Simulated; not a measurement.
**MgO (Fm-3m): B_i (void), q = +2**

Aim: the structure, spin and electronic states of B_i (void) in MgO (Fm-3m) with charge +2. The model is a cell of 54 host atoms with 1 B put in.

Main program and level: unnamed code; plane-wave PAW DFT, r2SCAN; relaxation and single points of a defect supercell at fixed charge in a uniform background.

**1. The structure**

The cell holds 55 atoms: 27 Mg, 27 O and 1 B. Cell: a = 8.925 Å, b = 8.925 Å, c = 8.925 Å, α = 60.0°, β = 60.0°, γ = 60.0°. It derives from MgO (space group Fm-3m). Nearest the centre at fractional (0.250, 0.250, 0.917): B55 at 0.00 Å, Mg25 at 1.82 Å, O2 at 1.82 Å, Mg19 at 1.82 Å, O24 at 1.82 Å, O12 at 1.82 Å, Mg7 at 1.82 Å, Mg29 at 1.82 Å. The cell carries charge +2.

Known beforehand: the electronic dielectric constant, 3.24, and the static one, 10.37, from a response run on this crystal (DFPT, PBEsol) at that run's own cell.

The cell's shortest repeat is 8.9 Å.

The run is spin-polarised, with the moment locked to 1 μB.

**2. Relaxing the atoms, r2SCAN**

Each atom starts 0.05 Å or so off its site in a random direction: a symmetric start keeps its symmetry, and would miss off-centre moves and Jahn–Teller distortions. Forces are taken at one point at (¼, ¼, ¼). The cell holds 2 electrons fewer than the neutral one, with a uniform background that keeps it neutral on the whole. The electron count is odd, so at least one spin is unpaired; this run locks the moment at 1 μB.

The input, qp2_M1.relax/input.yaml:

```yaml
crystal:
  lattice:
    - [0.0, 6.31124291, 6.31124291]
    - [6.31124291, 0.0, 6.31124291]
    - [6.31124291, 6.31124291, 0.0]
  atoms:
    - { symbol: Mg, position: [0.0, 0.0, 0.0] }
    - { symbol: O, position: [0.16666667, 0.16666667, 0.16666667] }
    - { symbol: Mg, position: [0.0, 0.0, 0.33333333] }
    - { symbol: O, position: [0.16666667, 0.16666667, 0.5] }
    - { symbol: Mg, position: [0.0, 0.0, 0.66666667] }
    - { symbol: O, position: [0.16666667, 0.16666667, 0.83333333] }
    - { symbol: Mg, position: [0.0, 0.33333333, 0.0] }
    - { symbol: O, position: [0.16666667, 0.5, 0.16666667] }
    - { symbol: Mg, position: [0.0, 0.33333333, 0.33333333] }
    - { symbol: O, position: [0.16666667, 0.5, 0.5] }
    - { symbol: Mg, position: [0.0, 0.33333333, 0.66666667] }
    - { symbol: O, position: [0.16666667, 0.5, 0.83333333] }
    - { symbol: Mg, position: [0.0, 0.66666667, 0.0] }
    - { symbol: O, position: [0.16666667, 0.83333333, 0.16666667] }
    - { symbol: Mg, position: [0.0, 0.66666667, 0.33333333] }
    - { symbol: O, position: [0.16666667, 0.83333333, 0.5] }
    - { symbol: Mg, position: [0.0, 0.66666667, 0.66666667] }
    - { symbol: O, position: [0.16666667, 0.83333333, 0.83333333] }
    - { symbol: Mg, position: [0.33333333, 0.0, 0.0] }
    - { symbol: O, position: [0.5, 0.16666667, 0.16666667] }
    - { symbol: Mg, position: [0.33333333, 0.0, 0.33333333] }
    - { symbol: O, position: [0.5, 0.16666667, 0.5] }
    - { symbol: Mg, position: [0.33333333, 0.0, 0.66666667] }
    - { symbol: O, position: [0.5, 0.16666667, 0.83333333] }
    - { symbol: Mg, position: [0.33333333, 0.33333333, 0.0] }
    - { symbol: O, position: [0.5, 0.5, 0.16666667] }
    - { symbol: Mg, position: [0.33333333, 0.33333333, 0.33333333] }
    - { symbol: O, position: [0.5, 0.5, 0.5] }
    - { symbol: Mg, position: [0.33333333, 0.33333333, 0.66666667] }
    - { symbol: O, position: [0.5, 0.5, 0.83333333] }
    - { symbol: Mg, position: [0.33333333, 0.66666667, 0.0] }
    - { symbol: O, position: [0.5, 0.83333333, 0.16666667] }
    - { symbol: Mg, position: [0.33333333, 0.66666667, 0.33333333] }
    - { symbol: O, position: [0.5, 0.83333333, 0.5] }
    - { symbol: Mg, position: [0.33333333, 0.66666667, 0.66666667] }
    - { symbol: O, position: [0.5, 0.83333333, 0.83333333] }
    - { symbol: Mg, position: [0.66666667, 0.0, 0.0] }
    - { symbol: O, position: [0.83333333, 0.16666667, 0.16666667] }
    - { symbol: Mg, position: [0.66666667, 0.0, 0.33333333] }
    - { symbol: O, position: [0.83333333, 0.16666667, 0.5] }
    - { symbol: Mg, position: [0.66666667, 0.0, 0.66666667] }
    - { symbol: O, position: [0.83333333, 0.16666667, 0.83333333] }
    - { symbol: Mg, position: [0.66666667, 0.33333333, 0.0] }
    - { symbol: O, position: [0.83333333, 0.5, 0.16666667] }
    - { symbol: Mg, position: [0.66666667, 0.33333333, 0.33333333] }
    - { symbol: O, position: [0.83333333, 0.5, 0.5] }
    - { symbol: Mg, position: [0.66666667, 0.33333333, 0.66666667] }
    - { symbol: O, position: [0.83333333, 0.5, 0.83333333] }
    - { symbol: Mg, position: [0.66666667, 0.66666667, 0.0] }
    - { symbol: O, position: [0.83333333, 0.83333333, 0.16666667] }
    - { symbol: Mg, position: [0.66666667, 0.66666667, 0.33333333] }
    - { symbol: O, position: [0.83333333, 0.83333333, 0.5] }
    - { symbol: Mg, position: [0.66666667, 0.66666667, 0.66666667] }
    - { symbol: O, position: [0.83333333, 0.83333333, 0.83333333] }
    - { symbol: B, position: [0.25, 0.25, 0.916667] }
  host:
    repeats: [3, 3, 3]
    atoms:
      - { symbol: Mg, position: [0.0, 0.0, 0.0] }
      - { symbol: O, position: [0.5, 0.5, 0.5] }
total_charge: 2
basis:
  ecutwfc: 500
  xc_grid: 2
hamiltonian:
  xc: r2scan
  pseudopotentials: { kind: paw, paw: { folder: soft_1 } }
kpoints:
  mp_grid: { grid: [1, 1, 1], shift: [0.25, 0.25, 0.25] }
magnetization:
  spin_polarized: true
  initial_magnetization: 1
  spin_locking: { lock_magnetization: hard }
scf:
  occupations: { method: fixed }
  max_iter: 80
output:
  forces: true
  charged_corrections:
    epsilon: 3.24
    static_epsilon: 10.37
    defect_position: [0.25, 0.25, 0.916667]
relax:
  f_tol: 0.02
  max_steps: 80
  random_displacement: { amplitude: 0.05, seed: 2708 }
checkpoint:
  write: "../qp2_M1.relax.run"
  compress: false
  write_wavefunctions: true
  write_every: 100000
```

Command:

```console
> dft run input.yaml --threads 4 --pin off --max-ram 7536MiB --backend cpu --events-out ev --progress --plain --runs-dir out
```

Numbers of over 12 decimals in the logs are rounded to 6 here.

The log of the run:

```text
[... repeated set-up lines and file paths are left out, and long positions are rounded to six places ...]
Warning: This run holds its total moment fixed (magnetization.spin_locking.lock_magnetization: hard) and mixes its density by anderson or broyden (scf.mixing.algorithm, typed or taken by auto). [...]
Engine: dft, aarch64-unknown-linux-gnu
Pseudopotentials: kind: paw
Pseudopotential: Mg, paw, valence charge 10, recommended cutoff 500 eV (meta_gga), soft_1/Mg.paw
Pseudopotential: O, paw, valence charge 6, recommended cutoff 500 eV (meta_gga), soft_1/O.paw
Pseudopotential: B, paw, valence charge 3, recommended cutoff 500 eV (meta_gga), soft_1/B.paw
Functional definition: r2SCAN
  parameter k0 = 0.174
  parameter k1 = 0.065
  parameter a1 = 4.9479
  exchange = r2scan_x(k0 = k0, k1 = k1, a1 = a1)
  correlation = r2scan_c
Crystal: 55 atoms, lattice volume = 502.776 Å³
Basis set: ecut = 500 eV, 12675 PW (Γ), exchange–correlation on 144×144×144 points (8 copies of the dense FFT grid, shifted against one another)
Bands: 272, of which v1, the nominal top of the filled ones, is band 217 counted from 1 (216 counted from 0)
Symmetry: 1 space group operations
k-points: 1
Non-local potential: Mg, projectors of the file, l = 0: 3, l = 1: 2, l = 2: 1
Non-local potential: O, projectors of the file, l = 0: 2, l = 1: 2, l = 2: 1
Non-local potential: B, projectors of the file, l = 0: 2, l = 1: 2, l = 2: 1
PAW form: soft (Blöchl's): semilocal exchange-correlation on the pseudo side does not see the compensation charge
PAW frozen core: Mg, regenerated for the run's functional (the file was generated under x = pbe(κ = 0.804, μ = 0.219515), c = pbe(β = 0.066725))
PAW frozen core: O, regenerated for the run's functional (the file was generated under x = pbe(κ = 0.804, μ = 0.219515), c = pbe(β = 0.066725))
PAW frozen core: B, regenerated for the run's functional (the file was generated under x = pbe(κ = 0.804, μ = 0.219515), c = pbe(β = 0.066725))
PAW one-centre angular grid: Mg, 302 points (default); XC on 224 Gauss nodes
PAW one-centre angular grid: O, 302 points (default); XC on 160 Gauss nodes
PAW one-centre angular grid: B, 302 points (default); XC on 223 of its mesh's 2233 points in the sphere
Initial density: superposition of atomic densities (chi_scale 0.1, normalization cell, long waves kept (reshape's long-wave potential 0.05 eV rms))
Starting moments: Σ|m| = 1 μB on 55 of 55 sites
Initial wavefunctions: pseudopotential atomic-orbital guess
Functional: x = r2scan, c = r2scan; τ floored in thin density (d = 2e-4 eV/Å³)
SCF iter   1: F=—  HF=-67606.961639 eV  |F-HF|=—  |Δ(HF+E_count)|=         —  Δρ=5.01e-2 (↑4.44e-2 ↓5.01e-2)  dr2=2.70e1  dr2_τ=5.07e-1  dr2_m=1.92e-1  M=1.000 μB ∫|m|=1.052 μB  β_m=1.20  ethr=3.10e-3  ⟨swp⟩=5.0  Hψ=1570  notcnv=0  defer=106
preconditioner: auto → Resta (q_TF=auto, 2.661 Å⁻¹)  ε∞=3.1  [insulator: Δε(μ)=1.569 eV  Ē_g=16.935 eV  n_scr=168 (ndim 8)  ℏωp=24.4 eV  f_vac=0.000  ε∞_Penn≈3.1]
spin=Collinear: Resta preconditioning applied to the charge; magnetization (m = ρ↑ − ρ↓) channel mixes plain (no charge-response kernel on spin).
SCF iter   2: F=—  HF=-67610.589688 eV  |F-HF|=—  |Δ(HF+E_count)|=    3.63e0  Δρ=3.22e-2 (↑3.22e-2 ↓3.13e-2)  dr2=1.28e1  dr2_τ=9.83e-2  dr2_m=5.61e-3  M=1.000 μB ∫|m|=1.165 μB  β_m=1.20  ethr=3.10e-3  ⟨swp⟩=3.0  Hψ=1020  notcnv=0  defer=104  κ⁻¹=1.0e0(r=1)
SCF iter   3: F=—  HF=-67613.870086 eV  |F-HF|=—  |Δ(HF+E_count)|=    3.28e0  Δρ=1.31e-2 (↑1.24e-2 ↓1.31e-2)  dr2=2.24e0  dr2_τ=3.22e-2  dr2_m=8.55e-3  M=1.000 μB ∫|m|=1.164 μB  β_m=1.20  ethr=2.94e-3  ⟨swp⟩=2.0  Hψ=896  notcnv=0  defer=104  κ⁻¹=1.1e-1(r=2)
SCF iter   4: F=—  HF=-67615.299911 eV  |F-HF|=—  |Δ(HF+E_count)|=    1.43e0  Δρ=5.27e-3 (↑4.92e-3 ↓5.27e-3)  dr2=2.70e-1  dr2_τ=5.62e-3  dr2_m=2.77e-3  M=1.000 μB ∫|m|=1.148 μB  β_m=1.20  ethr=5.18e-4  ⟨swp⟩=2.0  Hψ=940  notcnv=0  defer=105  κ⁻¹=2.0e-2(r=3)
SCF iter   5: F=—  HF=-67615.446882 eV  |F-HF|=—  |Δ(HF+E_count)|=   1.47e-1  Δρ=2.81e-3 (↑2.81e-3 ↓2.55e-3)  dr2=6.76e-2  dr2_τ=1.04e-3  dr2_m=7.07e-4  M=1.000 μB ∫|m|=1.145 μB  β_m=1.20  ethr=6.23e-5  ⟨swp⟩=2.5  Hψ=662  notcnv=0  defer=107  κ⁻¹=2.9e-3(r=4)
SCF iter   6: F=—  HF=-67615.470092 eV  |F-HF|=—  |Δ(HF+E_count)|=   2.32e-2  Δρ=1.11e-3 (↑9.47e-4 ↓1.11e-3)  dr2=1.02e-2  dr2_τ=1.63e-4  dr2_m=4.58e-4  M=1.000 μB ∫|m|=1.150 μB  β_m=1.20  ethr=1.56e-5  ⟨swp⟩=2.0  Hψ=879  notcnv=0  defer=107  κ⁻¹=1.2e-3(r=5)
SCF iter   7: F=—  HF=-67615.477944 eV  |F-HF|=—  |Δ(HF+E_count)|=   7.85e-3  Δρ=4.57e-4 (↑4.57e-4 ↓3.91e-4)  dr2=1.71e-3  dr2_τ=4.50e-5  dr2_m=4.45e-5  M=1.000 μB ∫|m|=1.148 μB  β_m=1.20  ethr=2.35e-6  ⟨swp⟩=2.0  Hψ=874  notcnv=0  defer=107  κ⁻¹=6.6e-5(r=6)
SCF iter   8: F=—  HF=-67615.481114 eV  |F-HF|=—  |Δ(HF+E_count)|=   3.17e-3  Δρ=2.16e-4 (↑2.12e-4 ↓2.16e-4)  dr2=5.38e-4  dr2_τ=1.16e-5  dr2_m=4.24e-6  M=1.000 μB ∫|m|=1.147 μB  β_m=1.20  ethr=3.95e-7  ⟨swp⟩=2.0  Hψ=930  notcnv=0  defer=107  κ⁻¹=1.8e-5(r=7)
SCF iter   9: F=—  HF=-67615.481693 eV  |F-HF|=—  |Δ(HF+E_count)|=   5.79e-4  Δρ=1.12e-4 (↑1.12e-4 ↓1.05e-4)  dr2=9.18e-5  dr2_τ=2.89e-6  dr2_m=1.48e-5  M=1.000 μB ∫|m|=1.147 μB  β_m=1.20  ethr=1.24e-7  ⟨swp⟩=2.0  Hψ=879  notcnv=0  defer=107  κ⁻¹=6.1e-6(r=8)
SCF iter  10: F=—  HF=-67615.481808 eV  |F-HF|=—  |Δ(HF+E_count)|=   1.14e-4  Δρ=8.74e-5 (↑8.74e-5 ↓6.21e-5)  dr2=5.63e-5  dr2_τ=1.41e-6  dr2_m=4.85e-6  M=1.000 μB ∫|m|=1.147 μB  β_m=1.20  ethr=2.12e-8  ⟨swp⟩=2.0  Hψ=824  notcnv=0  defer=107  κ⁻¹=2.9e-6(r=8)
SCF iter  11: F=—  HF=-67615.481843 eV  |F-HF|=—  |Δ(HF+E_count)|=   3.59e-5  Δρ=4.85e-5 (↑4.85e-5 ↓4.36e-5)  dr2=2.11e-5  dr2_τ=5.75e-7  dr2_m=4.54e-7  M=1.000 μB ∫|m|=1.147 μB  β_m=1.20  ethr=1.30e-8  ⟨swp⟩=2.0  Hψ=823  notcnv=0  defer=107  κ⁻¹=5.5e-6(r=8)
SCF iter  12: F=—  HF=-67615.481864 eV  |F-HF|=—  |Δ(HF+E_count)|=   2.04e-5  Δρ=1.76e-5 (↑1.76e-5 ↓1.63e-5)  dr2=2.36e-6  dr2_τ=7.45e-8  dr2_m=1.70e-7  M=1.000 μB ∫|m|=1.147 μB  β_m=1.20  ethr=2.31e-9  ⟨swp⟩=4.0  Hψ=1531  notcnv=0  κ⁻¹=1.0e-5(r=8)
SCF iter  13: F=-67615.481868 eV  HF=-67615.481867 eV  |F-HF|=8.03e-7  |Δ(HF+E_count)|=   2.86e-6  Δρ=9.34e-6 (↑9.34e-6 ↓8.05e-6)  dr2=6.92e-7  dr2_τ=1.83e-8  dr2_m=4.32e-8  M=1.000 μB ∫|m|=1.147 μB  ethr=5.45e-10  ⟨swp⟩=3.0  Hψ=1130  notcnv=0
SCF 1 converged in 13 iterations: F = -67615.481868 eV  dr2 = 6.92e-7
  greatest PAW one-centre occupation: 1.000 electrons in one spin orbital (limit 2), on the Mg atom at site 28 (counted from 0), in its partial waves of l = 0
[...]
relax step  14: F+E_penalty+E_count = -67625.16816516 eV  Δ(F+E_penalty+E_count) = +4.176e-4 eV  max|allowed force component| = 1.401e-1 eV/Å  Δτ_max = 0.0114 Å  (8 SCF iters, rejected (line search))
SCF iter   1: F=—  HF=-67625.168468 eV  |F-HF|=—  |Δ(HF+E_count)|=         —  Δρ=2.93e-4 (↑2.93e-4 ↓2.66e-4)  dr2=5.60e-4  dr2_τ=8.95e-4  dr2_m=1.05e-4  M=1.000 μB ∫|m|=1.114 μB  β_m=1.20  ethr=1.17e-6  ⟨swp⟩=5.0  Hψ=1208  notcnv=0  defer=107
SCF iter   2: F=—  HF=-67625.168717 eV  |F-HF|=—  |Δ(HF+E_count)|=   2.48e-4  Δρ=1.76e-4 (↑1.76e-4 ↓1.71e-4)  dr2=2.95e-4  dr2_τ=6.15e-6  dr2_m=1.75e-6  M=1.000 μB ∫|m|=1.114 μB  β_m=1.20  ethr=1.29e-7  ⟨swp⟩=2.0  Hψ=909  notcnv=0  defer=107  κ⁻¹=1.0e0(r=1)
SCF iter   3: F=—  HF=-67625.168756 eV  |F-HF|=—  |Δ(HF+E_count)|=   3.99e-5  Δρ=1.14e-4 (↑1.14e-4 ↓1.13e-4)  dr2=1.30e-4  dr2_τ=2.47e-6  dr2_m=1.81e-7  M=1.000 μB ∫|m|=1.114 μB  β_m=1.20  ethr=6.81e-8  ⟨swp⟩=2.0  Hψ=777  notcnv=0  defer=96  κ⁻¹=3.6e-2(r=2)
SCF iter   4: F=—  HF=-67625.168790 eV  |F-HF|=—  |Δ(HF+E_count)|=   3.32e-5  Δρ=2.54e-5 (↑2.10e-5 ↓2.54e-5)  dr2=6.29e-6  dr2_τ=1.20e-7  dr2_m=2.99e-7  M=1.000 μB ∫|m|=1.114 μB  β_m=1.20  ethr=2.99e-8  ⟨swp⟩=2.0  Hψ=881  notcnv=0  defer=96  κ⁻¹=4.1e-3(r=3)
SCF iter   5: F=—  HF=-67625.169380 eV  |F-HF|=—  |Δ(HF+E_count)|=   5.90e-4  Δρ=1.25e-5 (↑1.25e-5 ↓1.24e-5)  dr2=1.81e-6  dr2_τ=2.59e-8  dr2_m=2.12e-8  M=1.000 μB ∫|m|=1.114 μB  β_m=1.20  ethr=1.45e-9  ⟨swp⟩=2.5  Hψ=882  notcnv=0  defer=96  κ⁻¹=1.2e-3(r=4)
SCF iter   6: F=—  HF=-67625.169380 eV  |F-HF|=—  |Δ(HF+E_count)|=   5.56e-7  Δρ=6.86e-6 (↑6.68e-6 ↓6.86e-6)  dr2=4.87e-7  dr2_τ=7.91e-9  dr2_m=6.31e-9  M=1.000 μB ∫|m|=1.114 μB  β_m=1.20  ethr=4.19e-10  ⟨swp⟩=2.0  Hψ=827  notcnv=0  defer=96  κ⁻¹=2.2e-4(r=5)
SCF iter   7: F=-67625.169380 eV  HF=-67625.169380 eV  |F-HF|=3.24e-8  |Δ(HF+E_count)|=   1.98e-7  Δρ=3.09e-6 (↑3.09e-6 ↓2.90e-6)  dr2=9.09e-8  dr2_τ=1.95e-9  dr2_m=3.99e-10  M=1.000 μB ∫|m|=1.114 μB  ethr=2.31e-11  ⟨swp⟩=2.0  Hψ=1775  notcnv=0
SCF 15 converged in 7 iterations: F = -67625.169380 eV  dr2 = 9.09e-8
relax step  15: F+E_penalty+E_count = -67625.16938035 eV  Δ(F+E_penalty+E_count) = -7.976e-4 eV  max|allowed force component| = 1.777e-2 eV/Å  Δτ_max = 0.0055 Å  (7 SCF iters, accepted)
NSCF: frozen V_eff on 1 k-points
the band table was solved once a step of the walk had ended and its energy, with any forces and stress, was formed, with the checks that follow a solve (2253 applications of the Hamiltonian). They found nothing against the state; [...]
iter 1 solved again at ethr=2.10e-11 eV; its pass at ethr=3.10e-3 eV (dr2=9.10e-8 eV) is discarded
SCF iter   1: F=—  HF=-67625.169380 eV  |F-HF|=—  |Δ(HF+E_count)|=         —  Δρ=3.09e-6 (↑3.09e-6 ↓2.90e-6)  dr2=9.09e-8  dr2_τ=1.94e-9  dr2_m=3.99e-10  M=1.000 μB ∫|m|=1.114 μB  β_m=1.20  ethr=2.10e-11  ⟨swp⟩=1.0  Hψ=1510  notcnv=0
SCF iter   2: F=-67625.169380 eV  HF=-67625.169380 eV  |F-HF|=2.43e-8  |Δ(HF+E_count)|=   1.86e-8  Δρ=2.17e-6 (↑2.15e-6 ↓2.17e-6)  dr2=4.91e-8  dr2_τ=9.66e-10  dr2_m=1.73e-11  M=1.000 μB ∫|m|=1.114 μB  ethr=2.10e-11  ⟨swp⟩=3.0  Hψ=1163  notcnv=0
SCF 16 converged in 2 iterations: F = -67625.169380 eV  dr2 = 4.91e-8
NSCF: frozen V_eff on 1 k-points
the band table was solved once a step of the walk had ended and its energy, with any forces and stress, was formed, with the checks that follow a solve (1592 applications of the Hamiltonian). They found nothing against the state; [...]
SCF converged after 2 iterations
Stability not checked: this state was not tested for a lower state beside it, because the mixer in use, unlike msr1, does not test its closes by its own steps (another_mixer; see scf.mixing.algorithm and scf.lower_state_search)
Magnetization: 1.0000 μB (217.0000 up, 216.0000 down)
Absolute magnetization: 1.1102 μB (∫|ρ↑−ρ↓|, with the PAW one-centre terms)
Spin contamination: 0.0050 ħ² per cell (⟨S²⟩ above its minimum at these occupations)
Per-site moments (μB) at R_I (Å): [(5.944891702880039e-5, 0.842094), (0.121520, 0.827565), (0.00161742, 0.827565), [... 52 left out ...]
Free energy (F): -67625.169380 eV
Harris-Foulkes:  -67625.169380 eV  (|F-HF|=2.43e-8)
Internal energy: -67625.169380 eV  (E = F + TS)
E sigma→0 (E₀):  -67625.169380 eV
Fermi energy:    11.647925 (↑ 11.647925, ↓ 7.829541) eV
--- Per-component energies (eV) ---
  E_band       = -8373.925684
  E_kinetic    = 6645.160614
  E_local      = -45854.190157  (includes V_loc(G=0)·N_el)
  E_nonlocal   = 6666.175202
  E_hartree    = 15284.630301
  E_xc         = -2683.007344
  E_vxc        = -3861.183737  (∫ρ·V_xc dr)
  E_paw        = -12747.480300  (= ΣΔE_a)
  E_vpaw       = -2785.402774  (= ΣTr[D̂ρ^β])
  E_aug_tail   = 0.007214  (compensation charges beyond the density's cutoff)
  E_vtau       = 246.247823  (kinetic-family band-sum trace: ∫τ·v_τ [+ j·A + Jᵃ·Aᵃ] dr)
  E_ewald      = -34934.876439
  E_core_change = -1.588470  (= ΣΔE_core)
  E_smearing   = -0.000000  (= −TS)
  E_closure    = -0.000000  (closes the sum)
  E_deformation_potential = 37.216748  (in the stress; not in F)
  Σ components = -67625.169380   (vs F -67625.169380, Δ=0.00e0)
--- Forces (eV/Å), atoms counted from 1 ---
  atom   1  Mg    -0.00626781     0.00171399    -0.01269092
  atom   2  O      0.00398161    -0.00224615     0.00098803
  [... 3 atoms left out ...]
  atom   6  O     -0.00400771     0.00095268    -0.00145923
  atom   7  Mg     0.00054933    -0.00315026     0.00227393
  atom   8  O     -0.00528276     0.00615950     0.00155188
  [... 3 atoms left out ...]
  atom  12  O      0.00505276     0.00930172    -0.01211481
  [... 6 atoms left out ...]
  atom  19  Mg    -0.00198885    -0.00051901    -0.00624142
  [... 4 atoms left out ...]
  atom  24  O     -0.01397809     0.01313063     0.00590418
  atom  25  Mg     0.00684929    -0.00233449     0.00260247
  [... 3 atoms left out ...]
  atom  29  Mg    -0.00856821    -0.00851584    -0.00417340
  [... 25 atoms left out ...]
  atom  55  B      0.01015832     0.00100607     0.01736758
  max |Σ_I F_I| component: 2.70e-2 eV/Å
--- Charged-cell corrections in eV (Makov–Payne, q = +2.000 e, ε = 10.370) ---
  F (periodic)     = -67625.169380  (uncorrected; the corrections below are reported, never added to it)
  E_corr1          = +1.008752  (monopole, q²α_M/2εL)
  F Makov-Payne    = -67624.160628  (F + E_corr1; no measured alignment; for a localised charge, not one spread in a band: unchecked)
  no potential alignment in this run, which stands beside a crystal: run the host's input off dft write-host-input, and read the two finished runs by dft place-levels (neither reads a slab, a wire or a sheet, whose cell leaves a vacuum)
--- Band table (eV) ---
  k-point 0 ↑: bands = ["-67.3007", "-67.2152", "-67.2125", "-67.2118", [... 264 left out ...] "21.4281", "21.4753", "21.4934", "21.5830"]
  k-point 0 ↓: bands = ["-67.3004", "-67.2151", "-67.2124", "-67.2113", [... 264 left out ...] "21.4384", "21.5052", "21.5167", "21.6074"]
--- Relaxed structure (15 steps of the walk, 12 accepted, 0 SCFs on fresh bases) ---
  F+E_penalty+E_count = -67625.16938035 eV   max|allowed force component| = 1.777e-2 eV/Å
  atoms:
    - { symbol: Mg, position: [-0.005653, -0.006211, 0.007751] }
    - { symbol: O, position: [0.155239, 0.154159, 0.201706] }
    [... 3 atoms left out ...]
    - { symbol: O, position: [0.189640, 0.189782, 0.820663] }
    - { symbol: Mg, position: [-0.023435, 0.333285, 0.022768] }
    - { symbol: O, position: [0.164160, 0.501297, 0.165727] }
    [... 3 atoms left out ...]
    - { symbol: O, position: [0.190042, 0.469063, 0.817594] }
    [... 6 atoms left out ...]
    - { symbol: Mg, position: [0.333802, -0.023391, 0.022616] }
    [... 4 atoms left out ...]
    - { symbol: O, position: [0.468152, 0.189986, 0.818782] }
    - { symbol: Mg, position: [0.334674, 0.333739, 0.022738] }
    [... 3 atoms left out ...]
    - { symbol: Mg, position: [0.358620, 0.358259, 0.591769] }
    [... 25 atoms left out ...]
    - { symbol: B, position: [0.266237, 0.267036, 0.868788] }
```

Elapsed: 6.9 min, on 4 threads of Arm Neoverse V1, shared host; peak memory 2.5 GiB.

Step by step:

| step | energy less that of the first step (eV) | largest force component (eV/Å) |
| --- | --- | --- |
| 1 | 0.0000 | 6.3399 |
| 2 | -5.0710 | 3.4327 |
| 3 | -7.9798 | 2.2127 |
| 4 | -8.3249 | 2.8117 |
| 5 | -8.5518 | 1.3168 |
| 6 | -8.9012 | 1.5341 |
| 7 | -9.0538 | 1.9048 |
| 8 | -9.4003 | 1.0822 |
| 9 | -9.6710 | 0.2634 |
| 10 | -9.3712 | 0.9339 |
| 11 | -9.6740 | 0.1820 |
| 12 | -9.6431 | 0.3682 |
| 13 | -9.6867 | 0.0381 |
| 14 | -9.6863 | 0.1401 |
| 15 | -9.6875 | 0.0178 |

Relaxation steps 10, 12, 14 were tried and not accepted.

The atoms that moved most (Å, from the sites as typed, ahead of the random displacement, the mean shift of all atoms taken out):

| atom | dx | dy | dz | length |
| --- | --- | --- | --- | --- |
| Mg29 | -0.312 | -0.313 | 0.314 | 0.542 |
| B55 | -0.191 | -0.199 | 0.207 | 0.345 |
| O24 | 0.059 | -0.293 | -0.057 | 0.304 |
| O6 | 0.069 | 0.065 | 0.288 | 0.303 |
| O12 | -0.291 | 0.048 | -0.051 | 0.299 |
| O2 | 0.146 | 0.149 | -0.154 | 0.259 |
| Mg25 | 0.150 | 0.152 | 0.008 | 0.213 |
| Mg7 | 0.147 | -0.004 | -0.152 | 0.211 |

The largest force component ends at 0.0178 eV/Å, within the tolerance of 0.02 eV/Å. The energy fell by 9.69 eV, counted from the randomly displaced start.

Neighbours of B55 at the end:

| atom | distance (Å) |
| --- | --- |
| O24 | 1.478 |
| O12 | 1.478 |
| O6 | 1.479 |
| Mg29 | 2.019 |
| Mg25 | 2.153 |
| Mg7 | 2.157 |
| Mg19 | 2.162 |
| O2 | 2.426 |

(Continued in part 2 of 2.)

[Logs are printed without paths, hosts, clocks, repeated set-up lines and the standing remarks that a program may print on its own settings, such as how far it seeks lower states.]

[Hosts, paths, dates, database ids (printed as entryN), source tags and the programs' standing remarks are cut or masked in the printed files.]

[A defect's name tells the site on which it was built; relaxed atoms can leave that site.]

[For some hosts the program warned that the k-mesh of the response run may be too coarse for force constants and the static dielectric constant; such warnings are not shown here.]
